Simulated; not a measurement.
# Angle-resolved view of trilayer T-MgI2, part 4 of 5

How far below the vacuum do the levels of trilayer T-MgI2 lie, and where along the normal do they sit? Spin–orbit coupling is left out of the bands unless a step names it.

DFT, LDA, plane-wave PAW, default files, scalar-relativistic (the session's first sound run).

So far, gap on the k-mesh (eV): step 2 (the crystal that the slab is cut from) 3.33.

## Step 5: With RPBE

This step: DFT, RPBE, plane-wave PAW, default files, scalar-relativistic.

The run is repeated with RPBE on the same cell, to see how much the levels hang on the functional.

Contents of input.yaml:

```yaml
crystal:
  lattice:
    - [4.1400000002, 0.0, 0.0]
    - [-2.0700000001, 3.5853451718, 0.0]
    - [0.0, 0.0, 32.2]
  atoms:
    - { symbol: I, position: [0.3333333333, 0.6666666667, 0.7452138907] }
    - { symbol: Mg, position: [0.0, 0.0, 0.6951619835] }
    - { symbol: I, position: [0.6666666667, 0.3333333333, 0.6451819664] }
    - { symbol: I, position: [0.3333333333, 0.6666666667, 0.5498430594] }
    - { symbol: Mg, position: [0.0, 0.0, 0.5] }
    - { symbol: I, position: [0.6666666667, 0.3333333333, 0.4501569406] }
    - { symbol: I, position: [0.3333333333, 0.6666666667, 0.3548180336] }
    - { symbol: Mg, position: [0.0, 0.0, 0.3048380165] }
    - { symbol: I, position: [0.6666666667, 0.3333333333, 0.2547861093] }
kpoints:
  mp_grid: { grid: [6, 6, 1] }
scf:
  occupations: { method: fermi_dirac, width: 0.02 }
  n_extra_bands: 16
hamiltonian:
  xc: rpbe
  pseudopotentials: { kind: paw }
output:
  forces: true
  write_potential: true
  volumetric_format: []
  eigenstates:
    kpoints:
      - [0.33333333, 0.33333333, 0.0]
      - [0.31666667, 0.31666667, 0.0]
      - [0.3, 0.3, 0.0]
      - [0.28333333, 0.28333333, 0.0]
      - [0.26666667, 0.26666667, 0.0]
      - [0.25, 0.25, 0.0]
      # [... 40 more points ...]
      - [0.36666667, 0.26666667, 0.0]
      - [0.35, 0.3, 0.0]
    e_range: [-8.0, 6.0]
    unfold:
      supercell_matrix: [[1, 0, 0], [0, 1, 0], [0, 0, 1]]
      layers:
        axis: 3
        edges: [0.130563, 0.329827, 0.424958, 0.575042, 0.670172, 0.869436]
```

Command:

```sh
dft run input.yaml --threads 4 --pin off --max-ram 14336MiB --backend cpu --events-out ev --progress --plain --runs-dir out
```

Numbers of over 12 decimals in the logs are rounded to 6 here.

The log of the run:

```text
[...]
Crystal: 9 atoms, lattice volume = 477.955 Å³
Basis set: ecut = 420 eV, 9179 PW (Γ), exchange–correlation on 60×60×432 points (8 copies of the dense FFT grid, shifted against one another)
Bands: 82, of which v1, the nominal top of the filled ones, is band 66 counted from 1 (65 counted from 0)
Symmetry: 12 space group operations
[...]
k-points: 7 of 36
[...]
SCF iter   1: F=—  HF=-50920.939626 eV  |F-HF|=—  |Δ(HF+E_count)|=         —  Δρ=1.50e-3  dr2=1.42e-2  ethr=1.77e-3  ⟨swp⟩=14.0  Hψ=3221  notcnv=0  defer=9
[...]
SCF iter   8: F=-50920.942224 eV  HF=-50920.942224 eV  |F-HF|=2.94e-8  |Δ(HF+E_count)|=   6.37e-7  Δρ=1.34e-6  dr2=1.95e-8  ethr=7.58e-11  ⟨swp⟩=21.0  Hψ=4796  notcnv=0
SCF 1 converged in 8 iterations: F = -50920.942224 eV  dr2 = 1.95e-8
[...]
SCF converged after 8 iterations
Free energy (F): -50920.942224 eV
[...]
Internal energy: -50920.942224 eV  (E = F + TS)
E sigma→0 (E₀):  -50920.942224 eV
Fermi energy:    2.949523 eV
[...]
--- Forces (eV/Å), atoms counted from 1 ---
  atom   1  I      0.00000000     0.00000000     0.60579358
  atom   2  Mg     0.00000000    -0.00000000     0.04978735
  atom   3  I      0.00000000    -0.00000000    -0.10574540
  atom   4  I      0.00000000     0.00000000     0.13558158
  atom   5  Mg    -0.00000000     0.00000000     0.00000000
  atom   6  I      0.00000000    -0.00000000    -0.13558158
  atom   7  I      0.00000000     0.00000000     0.10574540
  atom   8  Mg     0.00000000     0.00000000    -0.04978735
  atom   9  I      0.00000000    -0.00000000    -0.60579358
  max |Σ_I F_I| component: 4.92e-18 eV/Å
--- Band table (eV; the first three rows and the last of 7) ---
  k-point 0: bands = [... 62 lower, 0.8443, 0.8898, 0.8898, 1.1815, 5.1329, 5.4263, 5.7920, 5.8307, ... 12 higher]
  k-point 1: bands = [... 62 lower, 0.7519, 0.7719, 0.8595, 1.1272, 5.7493, 5.8826, 5.9958, 6.4636, ... 12 higher]
  k-point 2: bands = [... 62 lower, 0.5416, 0.5660, 0.6472, 0.6736, 4.9722, 5.1742, 5.3203, 6.2666, ... 12 higher]
  k-point 6: bands = [... 62 lower, 0.2013, 0.2013, 0.5963, 0.5963, 5.1389, 5.6163, 6.1629, 7.2360, ... 12 higher]
```

Run time: 35 s. Hardware: 4 threads of Arm Neoverse V1, shared host; peak memory 1.5 GiB.

Numbers from this step:

| Quantity | Value |
| --- | --- |
| free energy | -50920.9422 eV |
| Fermi energy | 2.950 eV |
| gap on the k-mesh | 3.556 eV |
| ionisation potential, upper face | 6.026 eV |
| upper vacuum level less the lowest empty level (Kohn–Sham affinity) | 2.501 eV |
| ionisation potential, lower face | 6.026 eV |
| gap on the path | 3.525 eV |

A(k,E), total over k along the path and E. Zero: valence-band maximum.

Ten even steps from '0' (0.1 eV⁻¹) to '9' (11.3 eV⁻¹), each cell a mean:
```
234567655654445655544322234432
222334554344444343333333334432
001111235532223443322223332000
111111233343334332112222210011
112222111123332222211000012211
100000000001110000122322321011
000000000000000000000001000000
000000000000000000000000000000
000000000000000000000000000000
000000000000000000000000000000
000000000000000000000000000000
000000001112221110000000000000
222223335679997655443222111222
333334566787678865445566654333
233444445421112444444555544332
334443342100000123322222344333
554333311111111112322111112455
544444332111111122343322223345
122110000111111100012333333322
000000000000000000000000000000
000000000000000000000000000000
000000000000000000000000000000
```
Columns: k along the path (Å⁻¹) from 0 to 2.39; rows upwards: E (eV) from -5.93 to 6.98.

Peaks of A(k,E) at the labelled points: for each region the eleven nearest the zero at most, each over 6 % of that point's highest, and the highest may be left out; weight and spread sum the levels within three half widths or 0.3 eV, so near peaks share levels. Peaks of the spectral function, the first 40 of 95 rows:

```
point  weight on  E (eV)  A (1/eV)  weight near the peak  rms spread of levels (eV)
    K      total   -3.49      5.65                     5                      0.208
    K      total   -3.19     6.803                     6                      0.241
    K      total   -2.93     6.979                     7                      0.258
    K      total   -2.63     7.229                     6                       0.24
    K      total   -2.25     4.637                     5                      0.232
    K      total   -1.43     5.197                     2                          0
    K      total   -0.97     5.386                     4                      0.197
    K      total   -0.59     5.052                     4                      0.197
    K      total    3.97     2.432                     1                          0
    K      total    4.43     2.557                     1                          0
    K      total    4.99     2.478                     1                          0
    K        top   -3.51     1.177                 0.778                      0.171
    K        top   -2.91     1.588                 1.374                      0.219
    K        top   -2.63     1.673                 1.467                      0.247
    K        top   -2.25     1.054                 1.085                      0.219
    K        top   -1.43     1.092                 0.411                          0
    K        top   -0.97      1.43                 0.854                      0.184
    K        top   -0.61     0.791                 0.854                      0.184
    K        top    3.97     0.426                 0.157                          0
    K        top    4.43     0.817                 0.346                          0
    K        top    4.97      0.55                 0.214                          0
    K        top    6.07      1.02                  0.41                          0
    K     middle   -3.69     1.652                  0.95                      0.132
    K     middle   -3.19     2.609                 1.461                      0.141
    K     middle   -2.61     2.324                 1.265                      0.125
    K     middle   -2.05     1.289                 0.917                       0.22
    K     middle   -1.43     1.571                  0.65                          0
    K     middle   -0.59     1.783                 0.886                      0.122
    K     middle    3.97     0.867                 0.391                          0
    K     middle    4.99      0.93                  0.41                          0
    K     middle    6.05     1.367                 0.606                          0
    K     middle    6.57     0.544                 0.161                          0
    Γ      total   -3.83     2.473                     2                      0.216
    Γ      total   -3.41     2.601                     2                      0.216
    Γ      total   -2.87     2.479                     1                          0
    Γ      total   -1.43     3.063                     1                          0
    Γ      total   -0.69     14.73                    13                      0.194
    Γ      total   -0.37     13.83                    14                      0.235
    Γ      total    3.97     3.059                     2                      0.147
    Γ      total    4.25     3.605                     4                      0.286
```

From the valence-band maximum. Planar mean, electrostatic potential against z:

```
z (Å)  planar mean, electrostatic potential (eV)
    0                                       6.03
    1                                       6.03
    2                                       6.03
    3                                       6.03
    4                                       6.03
    5                                       6.02
    6                                       5.94
    7                                       4.48
    8                                     -0.483
    9                                      -1.84
   10                                      -4.41
   11                                      -1.87
   12                                     -0.262
   13                                       4.73
   14                                     -0.558
   15                                      -2.07
   16                                      -4.78
   17                                      -2.10
   18                                     -0.653
   19                                       4.42
   20                                      0.960
   21                                      -1.17
   22                                      -2.88
   23                                      -1.66
   24                                     -0.466
   25                                       3.14
   26                                       5.88
   27                                       6.02
   28                                       6.03
   29                                       6.03
   30                                       6.03
   31                                       6.03
   32                                       6.03
```

Side by side:

```
                                                                quantity  this run  base run  difference
                                   ionisation potential, upper face (eV)    6.0260    6.2965      -0.270
upper vacuum level less the lowest empty level (Kohn–Sham affinity) (eV)    2.5010    3.0535      -0.553
                                                    gap on the path (eV)     3.525     3.243       0.282
                                                  gap on the k-mesh (eV)    3.5556    3.2825       0.273
```

One result that differs is the upper vacuum level less the lowest empty level (Kohn–Sham affinity), 2.50 eV against 3.05 eV.

## Step 6: Constant-energy maps

This step: DFT, LDA, plane-wave PAW, default files, scalar-relativistic.

Analysers record intensity over the zone at fixed energy, so the same weights are taken on a square grid of wave vectors.

input.yaml, the sections that differ from step 5:

```yaml
hamiltonian:
  xc: lda
  pseudopotentials: { kind: paw }
output:
  forces: true
  write_potential: true
  volumetric_format: []
  eigenstates:
    kpoints:
      - [0.2837741, -0.2621569, 0.0]
      - [0.3553967, -0.2979682, 0.0]
      - [0.4270193, -0.3337795, 0.0]
      - [0.4986419, -0.3695908, 0.0]
      - [-0.4297355, -0.405402, 0.0]
      - [-0.3581129, -0.4412133, 0.0]
      # [... 114 more points ...]
      - [-0.0716226, 0.0358113, 0.0]
      - [0.0, 0.0, 0.0]
    e_range: [-3.0, 1.5]
    unfold:
      supercell_matrix: [[1, 0, 0], [0, 1, 0], [0, 0, 1]]
      layers:
        axis: 3
        edges: [0.130563, 0.329827, 0.424958, 0.575042, 0.670172, 0.869436]
# crystal, kpoints, scf: as in step 5
```

The log of the run:

```text
[...]
Crystal: 9 atoms, lattice volume = 477.955 Å³
Basis set: ecut = 420 eV, 9179 PW (Γ)
Bands: 82, of which v1, the nominal top of the filled ones, is band 66 counted from 1 (65 counted from 0)
Symmetry: 12 space group operations
[...]
k-points: 7 of 36
[...]
SCF iter   1: F=—  HF=-49849.444690 eV  |F-HF|=—  |Δ(HF+E_count)|=         —  Δρ=3.81e-3  dr2=3.24e-2  ethr=1.77e-3  ⟨swp⟩=13.3  Hψ=3202  notcnv=0  defer=14
[...]
SCF iter   7: F=-49849.431039 eV  HF=-49849.431039 eV  |F-HF|=1.03e-7  |Δ(HF+E_count)|=   1.22e-6  Δρ=4.01e-6  dr2=7.96e-8  ethr=7.58e-11  ⟨swp⟩=19.1  Hψ=4872  notcnv=0
SCF 1 converged in 7 iterations: F = -49849.431039 eV  dr2 = 7.96e-8
[...]
SCF converged after 7 iterations
Free energy (F): -49849.431039 eV
[...]
Internal energy: -49849.431039 eV  (E = F + TS)
E sigma→0 (E₀):  -49849.431039 eV
Fermi energy:    2.490795 eV
[...]
--- Forces (eV/Å), atoms counted from 1 ---
  atom   1  I      0.00000000     0.00000000     0.10226213
  atom   2  Mg    -0.00000000    -0.00000000     0.03397696
  atom   3  I     -0.00000000    -0.00000000     0.02100141
  atom   4  I      0.00000000     0.00000000     0.00516719
  atom   5  Mg     0.00000000    -0.00000000     0.00000000
  atom   6  I      0.00000000    -0.00000000    -0.00516719
  atom   7  I      0.00000000     0.00000000    -0.02100141
  atom   8  Mg     0.00000000     0.00000000    -0.03397696
  atom   9  I     -0.00000000    -0.00000000    -0.10226213
  max |Σ_I F_I| component: 1.39e-17 eV/Å
--- Band table (eV; the first three rows and the last of 7) ---
  k-point 0: bands = [... 62 lower, 0.5281, 0.5783, 0.5783, 0.8566, 4.3987, 4.7527, 5.1775, 5.1907, ... 12 higher]
  k-point 1: bands = [... 62 lower, 0.4299, 0.4565, 0.5517, 0.8136, 5.1433, 5.2763, 5.3917, 5.9203, ... 12 higher]
  k-point 2: bands = [... 62 lower, 0.2211, 0.2416, 0.3212, 0.3631, 4.3783, 4.5926, 4.7465, 5.6692, ... 12 higher]
  k-point 6: bands = [... 62 lower, -0.1362, -0.1362, 0.2772, 0.2772, 4.5422, 5.0452, 5.6148, 6.7012, ... 12 higher]
```

It took 75 s on 4 threads; peak memory 2.4 GiB; 4.8 min of CPU time.

Numbers from this step:

| Item | Value |
| --- | --- |
| free energy | -49849.4310 eV |
| Fermi energy | 2.491 eV |
| gap on the k-mesh | 3.283 eV |
| ionisation potential, upper face | 6.330 eV |
| upper vacuum level less the lowest empty level (Kohn–Sham affinity) | 3.047 eV |
| ionisation potential, lower face | 6.330 eV |

A(k, E = -0.30 eV), top over kx and ky. Zero: valence-band maximum; centre [0, 0, 0]; axes [1, 0, 0], [0, 1, 0].

Values in eV⁻¹, 12 rows by 16 columns, each cell a mean:
```
0.70 0.39 0.23 0.19 0.20 0.22 0.23 0.24 0.24 0.23 0.22 0.20 0.19 0.23 0.39 0.70
0.70 0.47 0.26 0.20 0.19 0.19 0.19 0.19 0.19 0.19 0.19 0.19 0.20 0.26 0.47 0.70
0.66 0.35 0.22 0.19 0.21 0.25 0.28 0.30 0.30 0.28 0.25 0.21 0.19 0.22 0.35 0.66
0.39 0.25 0.21 0.20 0.27 0.45 0.61 0.68 0.68 0.61 0.45 0.27 0.20 0.21 0.25 0.39
0.23 0.19 0.18 0.26 0.47 0.76 0.89 1.13 1.13 0.89 0.76 0.47 0.26 0.18 0.19 0.23
0.20 0.19 0.21 0.35 0.63 0.87 1.35 1.90 1.90 1.35 0.87 0.63 0.35 0.21 0.19 0.20
0.20 0.19 0.21 0.35 0.63 0.87 1.35 1.90 1.90 1.35 0.87 0.63 0.35 0.21 0.19 0.20
0.23 0.19 0.18 0.26 0.47 0.76 0.89 1.13 1.13 0.89 0.76 0.47 0.26 0.18 0.19 0.23
0.39 0.25 0.21 0.20 0.27 0.45 0.61 0.68 0.68 0.61 0.45 0.27 0.20 0.21 0.25 0.39
0.66 0.35 0.22 0.19 0.21 0.25 0.28 0.30 0.30 0.28 0.25 0.21 0.19 0.22 0.35 0.66
0.70 0.47 0.26 0.20 0.19 0.19 0.19 0.19 0.19 0.19 0.19 0.19 0.20 0.26 0.47 0.70
0.70 0.39 0.23 0.19 0.20 0.22 0.23 0.24 0.24 0.23 0.22 0.20 0.19 0.23 0.39 0.70
```
Columns: kx (Å⁻¹) from -1.09 to 1.09; rows upwards: ky (Å⁻¹) from -1.09 to 1.09.

A(k, E = -0.80 eV), top over kx and ky. Zero: valence-band maximum; centre [0, 0, 0]; axes [1, 0, 0], [0, 1, 0].

Values in eV⁻¹, 12 rows by 16 columns, each cell a mean:
```
1.24 1.24 1.02 0.82 0.79 0.84 1.05 1.56 1.56 1.05 0.84 0.79 0.82 1.02 1.24 1.24
1.40 0.88 0.82 0.79 0.72 0.77 0.98 1.53 1.53 0.98 0.77 0.72 0.79 0.82 0.88 1.40
1.24 1.34 1.15 0.89 0.83 0.84 1.03 1.51 1.51 1.03 0.84 0.83 0.89 1.15 1.34 1.24
1.31 1.56 1.62 1.46 1.22 0.95 1.14 1.23 1.23 1.14 0.95 1.22 1.46 1.62 1.56 1.31
0.86 0.99 1.23 1.52 1.36 1.18 1.56 1.55 1.55 1.56 1.18 1.36 1.52 1.23 0.99 0.86
0.76 0.77 0.86 0.92 1.25 1.35 1.80 2.27 2.27 1.80 1.35 1.25 0.92 0.86 0.77 0.76
0.76 0.77 0.86 0.92 1.25 1.35 1.80 2.27 2.27 1.80 1.35 1.25 0.92 0.86 0.77 0.76
0.86 0.99 1.23 1.52 1.36 1.18 1.56 1.55 1.55 1.56 1.18 1.36 1.52 1.23 0.99 0.86
1.31 1.56 1.62 1.46 1.22 0.95 1.14 1.23 1.23 1.14 0.95 1.22 1.46 1.62 1.56 1.31
1.24 1.34 1.15 0.89 0.83 0.84 1.03 1.51 1.51 1.03 0.84 0.83 0.89 1.15 1.34 1.24
1.40 0.88 0.82 0.79 0.72 0.77 0.98 1.53 1.53 0.98 0.77 0.72 0.79 0.82 0.88 1.40
1.24 1.24 1.02 0.82 0.79 0.84 1.05 1.56 1.56 1.05 0.84 0.79 0.82 1.02 1.24 1.24
```
Columns: kx (Å⁻¹) from -1.09 to 1.09; rows upwards: ky (Å⁻¹) from -1.09 to 1.09.

In the map at -0.30 eV the intensity peaks 0.00 Å⁻¹ from the map's centre (the map runs past the first zone), and 10 % of the points pass 30 % of that peak; the grid step of 0.11 Å⁻¹ is coarse against sharp contours.

[end of part 4 of 5]

[Logs are printed without paths, hosts, clocks, repeated set-up lines and the standing remarks that a program may print on its own settings, such as how far it seeks lower states.]

[Hosts, paths, dates, database ids (printed as entryN), source tags and the programs' standing remarks are cut or masked in the printed files.]

[Maps of the electrostatic potential energy from the program leave out the sawtooth potential of an applied field or a dipole correction, so their vacuum need not be flat; work functions include it.]
